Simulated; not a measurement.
## GaN (F-43m): mode 4 T2 against volume, fitted and tested on a withheld row

System: GaN (F-43m), 1 N and 1 Ga in the cell. From the study “GaN (F-43m): zone-centre modes under pressure”.

Method: DFT LDA, scalar-relativistic, plane waves, PAW; PAW set soft_1. Settings shared by all rows: cutoff 420 eV. With the field response the log warns that the k mesh is coarse for the force constants too, so the frequencies are to be taken as unconverged. These are harmonic frequencies at zero temperature: anharmonic shifts, linewidths and thermal expansion are left out. The PAW files were made for PBE; the program adapts parts of them to the functional of the run, but their partial waves stay those of PBE, an approximation that was not tested in this session. Only the zone centre was solved, so an instability at another wavevector cannot show here.

Without the LO-TO term; each mode is tracked from rest by its pattern, and modes that stay within 0.3 cm⁻¹ of each other stand once; shape and atoms are relaxed in each cell where symmetry leaves them free.

Results; the value marked ? is withheld:

```
volume (Å³/atom)  mode 4 T2 (cm⁻¹)
          9.9485             645.0
           10.17                 ?
          10.391             605.5
          10.612             587.1
          10.833             569.4
          10.943             560.9
          11.054             552.5
          11.275             536.3
          11.496             520.7
          11.717             505.8
```

Fit the rows given and predict the mode 4 T2 at volume = 10.17 Å³/atom.

**Law.** A mode obeys ln ω = const − γ ln V where its Grüneisen parameter γ is constant; over this range γ drifts, so a cubic in u = ln(V/10.943) is fitted. In symbols, ln ω = c0 + c1 u + c2 u² + c3 u³, with mode 4 T2 in cm⁻¹.

**Fit.** Least squares on 9 rows gives c0 = 6.3296, c1 = -1.4935, c2 = -0.29208 and c3 = -0.10719.

```
volume (Å³/atom)    ln ω  computed     fit  computed − fit
          9.9485  6.4693     645.0  645.06           -0.06
          10.391  6.4061     605.5  605.55           -0.05
          10.612  6.3752     587.1  587.10            0.00
          10.833  6.3446     569.4  569.44           -0.04
          10.943  6.3295     560.9  560.93           -0.03
          11.054  6.3145     552.5  552.52           -0.02
          11.275  6.2847     536.3  536.30            0.00
          11.496  6.2552     520.7  520.74           -0.04
          11.717  6.2261     505.8  505.80            0.00
```

At u = 0 the slope gives γ = −c1 = 1.49, and γ changes by −2 c2 = 0.584 per unit of ln V.

**Prediction.** At volume = 10.17 Å³/atom, the fit gives ln ω = 6.4375, so the law predicts 624.83 cm⁻¹. The computed value is 624.8 cm⁻¹, within one unit of its last digit of the prediction. The row lies between fitted rows, so this is an interpolation.

Wall times in the study that this comes from, which may hold more runs than are used here (LDA, GaN, 2 atoms, cutoff 420 eV), all on 4 threads of Intel Xeon Platinum 8581C at 2.30GHz (Emerald Rapids), shared host:

| run | k-mesh | runs | wall time |
| --- | --- | --- | --- |
| cell relaxation | 10×10×10 | 1 | 3.4 s |
| cell relaxation | 12×12×12 | 1 | 0.87 s |
| DFPT phonons and Raman tensors | 12×12×12 | 1 | 39 s |
| SCF | 12×12×12 | 9 | 0.44 to 0.48 s each |
| DFPT phonons | 12×12×12 | 9 | 11 to 12 s each |

[Logs are printed without paths, hosts, clocks, repeated set-up lines and the standing remarks that a program may print on its own settings, such as how far it seeks lower states.]

[Hosts, paths, dates, database ids (printed as entryN), source tags and the programs' standing remarks are cut or masked in the printed files.]
